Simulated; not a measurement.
# Si_i (6-fold void) in SiO2 (P3_221), charge +1, part 2 of 2

Wanted: the geometry of Si_i (6-fold void) at charge +1 in SiO2 (P3_221), and the states that it brings. We take a cell of 72 host atoms with 1 Si put in.

Plane-wave PAW DFT, PBEsol; relaxation and single points of a defect supercell at fixed charge in a uniform background.

So far: Set-up; Relaxation, PBEsol.

## 3. Levels and charges at this geometry

Level of this step: plane-wave PAW DFT, PBEsol; single point of a charged defect supercell on the structure relaxed with PBEsol.

The relaxed structure is kept and the sampling changed to a 2×2×2 shifted mesh. This run also reports how far each state near the gap is spread, and the spin density at the nuclei.

The sampling is now a 2×2×2 shifted mesh.

Input file qp1_M1.point/input.yaml:

```yaml
crystal:
  checkpoint: "../qp1_M1.relax.run"
  host: checkpoint
total_charge: 1
basis:
  ecutwfc: 420
  xc_grid: 2
hamiltonian:
  xc: pbesol
kpoints:
  mp_grid: { grid: [2, 2, 2], shift: [0.5, 0.5, 0.5] }
magnetization:
  spin_polarized: true
  initial_magnetization: 1
  spin_locking: { lock_magnetization: hard }
scf:
  occupations: { method: fermi_dirac, width: 0.01 }
  max_iter: 80
output:
  forces: true
  eigenvalues: true
  charged_corrections:
    epsilon: [2.49, 2.49, 2.52]
    static_epsilon: [4.62, 4.62, 4.85]
    defect_position: [0.462931, 0.173328, 0.405135]
  eigenstates: { localisation: true }
  populations: true
  efg: {}
  band_densities: [{ bands: [v1, v1] }, { bands: [c1, c1] }]
  write_density: true
  write_potential: true
  volumetric_format: npy
  elf: true
checkpoint:
  read: "../qp1_M1.relax.run"
  write: "../qp1_M1.point.run"
  compress: false
  write_wavefunctions: false
  write_every: 100000
```

On the command line:

```console
$ dft run input.yaml --threads 8 --pin off --max-ram 22609MiB --backend cpu --events-out ev --progress --plain --runs-dir out
```

Numbers of over 12 decimals in the logs are rounded to 6 here.

Log:

```text
[...]
crystal.checkpoint: the structure is that of <dir>, a `relax` run, at its step 12: its result, under pbesol at a charge of 1 e; 73 atoms read, 0 with a starting moment; crystal.structure_sha256 for this input is
[...]
Crystal: 73 atoms, lattice volume = 922.944 Å³
Basis set: ecut = 420 eV, 18049 PW (Γ), exchange–correlation on 144×144×150 points (8 copies of the dense FFT grid, shifted against one another)
Bands: 267, of which v1, the nominal top of the filled ones, is band 194 counted from 1 (193 counted from 0)
Symmetry: 1 space group operations
[...]
k-points: 4 of 8 (time reversal used)
[...]
Stability of the state it starts from, as read at its close in the collinear treatment: not read negative (Ritz values of 1 − χ₀K, real part plus size of imaginary part, from 1.0 to 1.3, by its mixing steps under no symmetry); [...]
Starting moments: Σ|m| = 1 μB on 73 of 73 sites; this step starts from the density that it was given
[...]
iter 1 solved again at ethr=5.38e-7 eV; its pass at ethr=3.10e-3 eV (dr2=2.08e-3 eV) is discarded
[...]
SCF iter   6: F=-42540.638577 eV  HF=-42540.638577 eV  |F-HF|=2.92e-9  |Δ(HF+E_count)|=   4.28e-9  Δρ=3.45e-7 (↑3.43e-7 ↓3.45e-7)  dr2=3.78e-9  dr2_m=1.88e-10  M=1.000 μB ∫|m|=1.090 μB  ethr=1.01e-11  ⟨swp⟩=8.0  Hψ=10844  notcnv=0
SCF 1 converged in 6 iterations: F = -42540.638577 eV  dr2 = 3.78e-9
[...]
SCF converged after 6 iterations
[...]
Magnetization: 1.0000 μB (194.0000 up, 193.0000 down)
Absolute magnetization: 1.0954 μB (∫|ρ↑−ρ↓|, with the PAW one-centre terms)
[...]
Per-site moments (μB) at R_I (Å): [(9.958477043243295e-6, 0.666680), (2.6146693699859877e-5, 0.665194), (0.00477824, 0.671738), [... 70 left out ...]
Free energy (F): -42540.638577 eV
[...]
Internal energy: -42540.638577 eV  (E = F + TS)
E sigma→0 (E₀):  -42540.638577 eV
Fermi energy:    6.338821 (↑ 7.056468, ↓ 5.262536) eV
[...]
--- Forces (eV/Å), atoms counted from 1 ---
  atom   1  Si     0.00292332     0.00297750     0.00446540
  atom   2  Si     0.00549908    -0.00575335    -0.01071176
  atom   3  Si    -0.01849758     0.00326227     0.00984020
  [... 3 atoms left out ...]
  atom   7  O     -0.00274318    -0.00696219     0.00135948
  [... 1 atom left out ...]
  atom   9  O      0.02238478     0.00739884    -0.01830066
  [... 1 atom left out ...]
  atom  11  Si     0.00432803    -0.00643226     0.00326192
  [... 5 atoms left out ...]
  atom  17  O      0.00253587     0.00372796     0.00183387
  [... 5 atoms left out ...]
  atom  23  O      0.01577551    -0.00268205     0.00010787
  [... 13 atoms left out ...]
  atom  37  Si    -0.00675945    -0.01312801    -0.01873498
  [... 2 atoms left out ...]
  atom  40  O     -0.00171080    -0.00100026     0.01334939
  [... 2 atoms left out ...]
  atom  43  O     -0.00800756    -0.01241091     0.00806942
  [... 29 atoms left out ...]
  atom  73  Si    -0.00551279     0.00652688     0.01481973
  max |Σ_I F_I| component: 2.60e-5 eV/Å
--- PAW observables at the nuclei: V_zz in 10²¹ V/m², potentials from the cell's mean, atoms counted from 1 ---
  [... 4 lines on atoms farther from the defect left out ...]
  atom   3  Si V_zz =    +1.478807   η = 0.4482   by run symmetry: allowed
            electrostatic potential = -1354.625260 V   contact ρ = 12751.610045 e/Å³   contact ρ_s (e/Å³): all electrons +0.057167, valence +0.064522
  [... 6 lines on atoms farther from the defect left out ...]
  atom   7  O  V_zz =    +8.959182   η = 0.3607   by run symmetry: allowed
[...]
atom   9  O  V_zz =    +9.346141   η = 0.2375   by run symmetry: allowed
[...]
atom  11  Si V_zz =    +3.954312   η = 0.2694   by run symmetry: allowed
[...]
atom  17  O  V_zz =    -8.400751   η = 0.7152   by run symmetry: allowed
[...]
atom  23  O  V_zz =    +9.881094   η = 0.0506   by run symmetry: allowed
[...]
atom  37  Si V_zz =    +4.272570   η = 0.3558   by run symmetry: allowed
[...]
atom  40  O  V_zz =    -8.379855   η = 0.7219   by run symmetry: allowed
[...]
atom  43  O  V_zz =    +9.886309   η = 0.0525   by run symmetry: allowed
[...]
atom  73  Si V_zz =   -11.675553   η = 0.1680   by run symmetry: allowed
[...]
F Makov-Payne    = n/a  (the rows are of the electrons' constant alone; dft place-levels tells what screens the charge)
[...]
--- Band table (eV; the first three rows and the last of 8) ---
[...]
[... further k-points left out ...]
--- Löwdin populations: 73 sites ---
  site symbol       q [e]    m [muB]
     0     Si      2.2270     0.0000
     1     Si      2.2298     0.0000
     2     Si      2.3256     0.0337
  [... 3 atoms left out ...]
     6      O      6.7434     0.0434
  [... 1 atom left out ...]
     8      O      6.7392     0.0554
  [... 1 atom left out ...]
    10     Si      2.2444     0.0031
  [... 5 atoms left out ...]
    16      O      6.6904     0.0029
  [... 5 atoms left out ...]
    22      O      6.7656     0.0308
  [... 13 atoms left out ...]
    36     Si      2.2506     0.0017
  [... 2 atoms left out ...]
    39      O      6.6902     0.0028
  [... 2 atoms left out ...]
    42      O      6.7655     0.0308
  [... 29 atoms left out ...]
    72     Si      3.4090     0.6007
  spilling = 0.013703 (of n_electrons = 387.000000)
--- Band densities, each state counted as filled ---
  window                                       electrons  max residual (eV)  cut levels
  bands: [v1, v1]                    1.000000 + 1.000000             1.9e-4           0
  bands: [c1, c1]                    1.000000 + 1.000000             2.9e-4           0
```

The job ended after 1.9 min (8 threads of Arm Neoverse V2, shared host; peak memory 8.1 GiB; 14 min of CPU time).

Reading the cycles: dr2 is the Hartree energy of the density residual (eV), the measure of convergence; HF is the Harris–Foulkes estimate of the energy, which meets the free energy F at convergence.

Under PBEsol at a 2×2×2 shifted mesh the largest force component on this structure is 0.02 eV/Å.

From eigenstates.tsv, first k-point; energies on the run's zero. The participation number counts the atoms that a state is spread over, of 73; bands count from 0.

```
spin  band  energy (eV)  occupation  participation  largest share on  share
down   187        2.415        1.00           30.4               O67   0.07
down   188        2.448        1.00           31.6               O72   0.06
down   189        2.506        1.00           26.6               O60   0.08
down   190        2.554        1.00           30.3               O35   0.07
down   191        2.596        1.00           30.9               O33   0.05
down   192        3.743        1.00            4.8              Si73   0.41
down   193        6.778        0.00            4.9              Si73   0.42
down   194        8.509        0.00            6.8              Si73   0.35
down   195        8.636        0.00            6.4              Si73   0.36
down   196        9.223        0.00           63.9              Si73   0.05
down   197        9.872        0.00           56.0               O27   0.03
  up   188        2.443        1.00           31.6               O72   0.06
  up   189        2.503        1.00           26.1               O60   0.08
  up   190        2.550        1.00           30.4               O35   0.07
  up   191        2.593        1.00           30.5               O35   0.05
  up   192        3.430        1.00            5.6              Si73   0.36
  up   193        5.885        1.00            4.7              Si73   0.43
  up   194        8.246        0.00            5.3              Si73   0.41
  up   195        8.531        0.00            6.0              Si73   0.37
  up   196        9.177        0.00           67.9              Si73   0.03
  up   197        9.828        0.00           56.1              Si73   0.05
  up   198        9.870        0.00           59.6               O51   0.03
```

Under PBEsol at the first k-point of a 2×2×2 shifted mesh, the highest filled state is spin up, spread over 5 of 73 atoms, and the lowest empty one, 0.89 eV above it, is spin down, spread over 5 of 73 atoms.

Valence electrons by atom (Löwdin), nearest atoms first, with the excess over far atoms of the same element, which can also hold differences between inequivalent host sites (the log counts sites from 0):

```
atom  distance from the centre (Å)  electrons  excess
Si73                          0.35      3.409   1.180
 O17                          1.91      6.690  -0.078
 O40                          1.93      6.690  -0.078
 Si3                          2.34      2.326   0.097
  O9                          2.46      6.739  -0.029
 O23                          2.51      6.766  -0.003
  O7                          2.56      6.743  -0.025
Si37                          2.73      2.251   0.022
```

The largest moments in the atoms' spheres: Si73 0.15, O51 0.05, O9 0.05, O41 0.04, O7 0.04, O23 0.02 μB.

Isotropic hyperfine couplings from the contact spin densities (Fermi contact term with core polarisation, no dipolar part), the largest:

```
atom  isotope  distance from the centre (Å)  contact spin density (e/Å³)  A (MHz)
 O23      17O                          2.51                        0.458    -41.1
 O43      17O                          2.97                        0.457    -41.0
 O51      17O                          2.99                        0.334    -30.0
  O9      17O                          2.46                        0.333    -29.9
 O41      17O                          3.17                        0.220    -19.8
  O7      17O                          2.56                        0.216    -19.4
Si39     29Si                          4.09                       0.0831    -10.9
Si29     29Si                          3.81                       0.0824    -10.8
Si47     29Si                          2.99                       0.0661     -8.7
 Si3     29Si                          2.34                       0.0572     -7.5
```

Spin density in the bc plane at fractional x = 0.463, through the centre, with atoms of O and Si within 0.45 Å of it.

Ten even steps from '0' (-1.40 × 1e-2 e/Å³) to '9' (8.35 × 1e-2 e/Å³), each cell a mean:
```
1111111111111111111111111111
1111111111111111111111111111
1111111111111111111111111111
1111111111111111111111111111
1111111111111111111111111111
1111111111111111111111111111
1111111111111111111111111111
1111111111111111111111111111
1111111111111111111111111111
1111111121111111111111111111
1111111132111111111111111111
1100111111111111111111111111
1000111111111111111111111111
0002444211111111111111111111
1126997421111111111111111111
1136996311111111111111111111
1123443211111111111111111111
1111111111111111111111111111
1111111111111111111111111111
1111111111111111111111111111
1111111111111111111111111111
1111111111111111111111111111
1111111111111111111111111111
1111111111111111111111111111
```
Columns run along b (9.9 Å), rows up along c (10.9 Å). Atoms in or near the plane, at fractional coordinates: O at (0.31, 0.06), O at (0.27, 0.55), O at (0.80, 0.07), O at (0.80, 0.55), Si at (0.22, 0.16), Si at (0.24, 0.68), Si at (0.74, 0.17), Si at (0.74, 0.66), Si at (0.18, 0.42).

Electrostatic potential energy in the bc plane at fractional x = 0.463, through the centre, with atoms of O and Si within 0.45 Å of it. With pseudopotentials it is smooth inside the atoms' cores, unlike the true potential.

Ten even steps from '0' (-41 eV) to '9' (11 eV), each cell a mean:
```
9999999999999999999999999999
9999999999999999999999999999
9999999999999999999999999999
9999999999999999999999999999
9999999999999999999999999999
9998877889999999998888899999
9986532478999999987434789999
9997400168999999985000489999
9998521368999999985101489999
9998776447999999987544347999
9999885103899999999885114999
9988776325999999999998547999
9975235788999999999999999999
9861002689999999999999999999
9872003789999999999999999999
9987557899999999999999999999
9998888889999999999999999999
9999877889999999998777899999
9998633478999999986323689999
9997200058999999984000489999
9997200057899999985101579999
9998633421489999998665225999
9999888720289999999986214999
9999999975799999999999768999
```
Columns run along b (9.9 Å; values clipped at the 3rd and 97th percentile), rows up along c (10.9 Å). Atoms in or near the plane, at fractional coordinates: O at (0.31, 0.06), O at (0.27, 0.55), O at (0.80, 0.07), O at (0.80, 0.55), Si at (0.22, 0.16), Si at (0.24, 0.68), Si at (0.74, 0.17), Si at (0.74, 0.66), Si at (0.18, 0.42).

ELF in the bc plane at fractional x = 0.463, through the centre, with atoms of O and Si within 0.45 Å of it. It is the smooth field of the valence electrons, not physical close to the nuclei.

Ten even steps from '0' (0.00) to '9' (0.91), each cell a mean:
```
0000001356420011000013554100
0000000000000011000000000000
0000000000000000000000000000
0001100023310000000000232000
0255521257741000233102566300
2688852367751003676412576300
3688972245531014688622443100
1467731121100002456411221000
0122214664100000122114664200
0000148988620000011258888730
0000148779840000000268889840
0244347889720000000158998620
1587546776300010000025775200
1799743321000110000000110000
2799864310000000000000000000
1589864343100000010001343100
0123322466410001343113676300
0012212466310014677423565300
0134522342100014688622332100
0023311122110002355311221000
0001101477752000012125876410
0012214888985000001258889740
0001125887985000000158889840
0000003789862000000047898510
```
Columns run along b (9.9 Å), rows up along c (10.9 Å). Atoms in or near the plane, at fractional coordinates: O at (0.31, 0.06), O at (0.27, 0.55), O at (0.80, 0.07), O at (0.80, 0.55), Si at (0.22, 0.16), Si at (0.24, 0.68), Si at (0.74, 0.17), Si at (0.74, 0.66), Si at (0.18, 0.42).

## 4. Outcome

```yaml
charge: +1
total_moment: 1.00 μB, locked in the input
energy_gained_in_the_first_finished_relaxation_of_this_state_as_set_up: 5.26 eV, from the start as set up
largest_displacement_from_the_places_given_at_the_start: 0.37 Å
neighbours_of_si73: O 1.95, O 1.95, Si 2.64, Si 2.64, O 2.67, O 2.67, O 2.70, O 2.70 Å
highest_filled_state_at_the_first_k_point: spin up, spread over 5 of 73 atoms
lowest_empty_state_at_the_first_k_point: 0.89 eV above it, spin down, spread over 5 of 73 atoms
largest_contact_hyperfine_coupling: -41 MHz (17O, O23)
```

In words: At charge +1 the cell relaxes by 5.26 eV from its start (a figure that depends in part on that start) in its first finished relaxation; after the last one (PBEsol) atoms stand up to 0.37 Å from the places given at the start; at the first k-point the highest filled state is spread over 5 of 73 atoms and the lowest empty one lies 0.89 eV above it. The energy fell by 5.257 eV from the randomly displaced start; against the sites as typed, O23 ends farthest off, by 0.37 Å, once the mean shift is taken out. Limits: PBEsol makes the gap too small and tends to spread out bound carriers.

[Logs are printed without paths, hosts, clocks, repeated set-up lines and the standing remarks that a program may print on its own settings, such as how far it seeks lower states.]

[Hosts, paths, dates, database ids (printed as entryN), source tags and the programs' standing remarks are cut or masked in the printed files.]

[A defect's name tells the site on which it was built; relaxed atoms can leave that site.]

[For some hosts the program warned that the k-mesh of the response run may be too coarse for force constants and the static dielectric constant; such warnings are not shown here.]
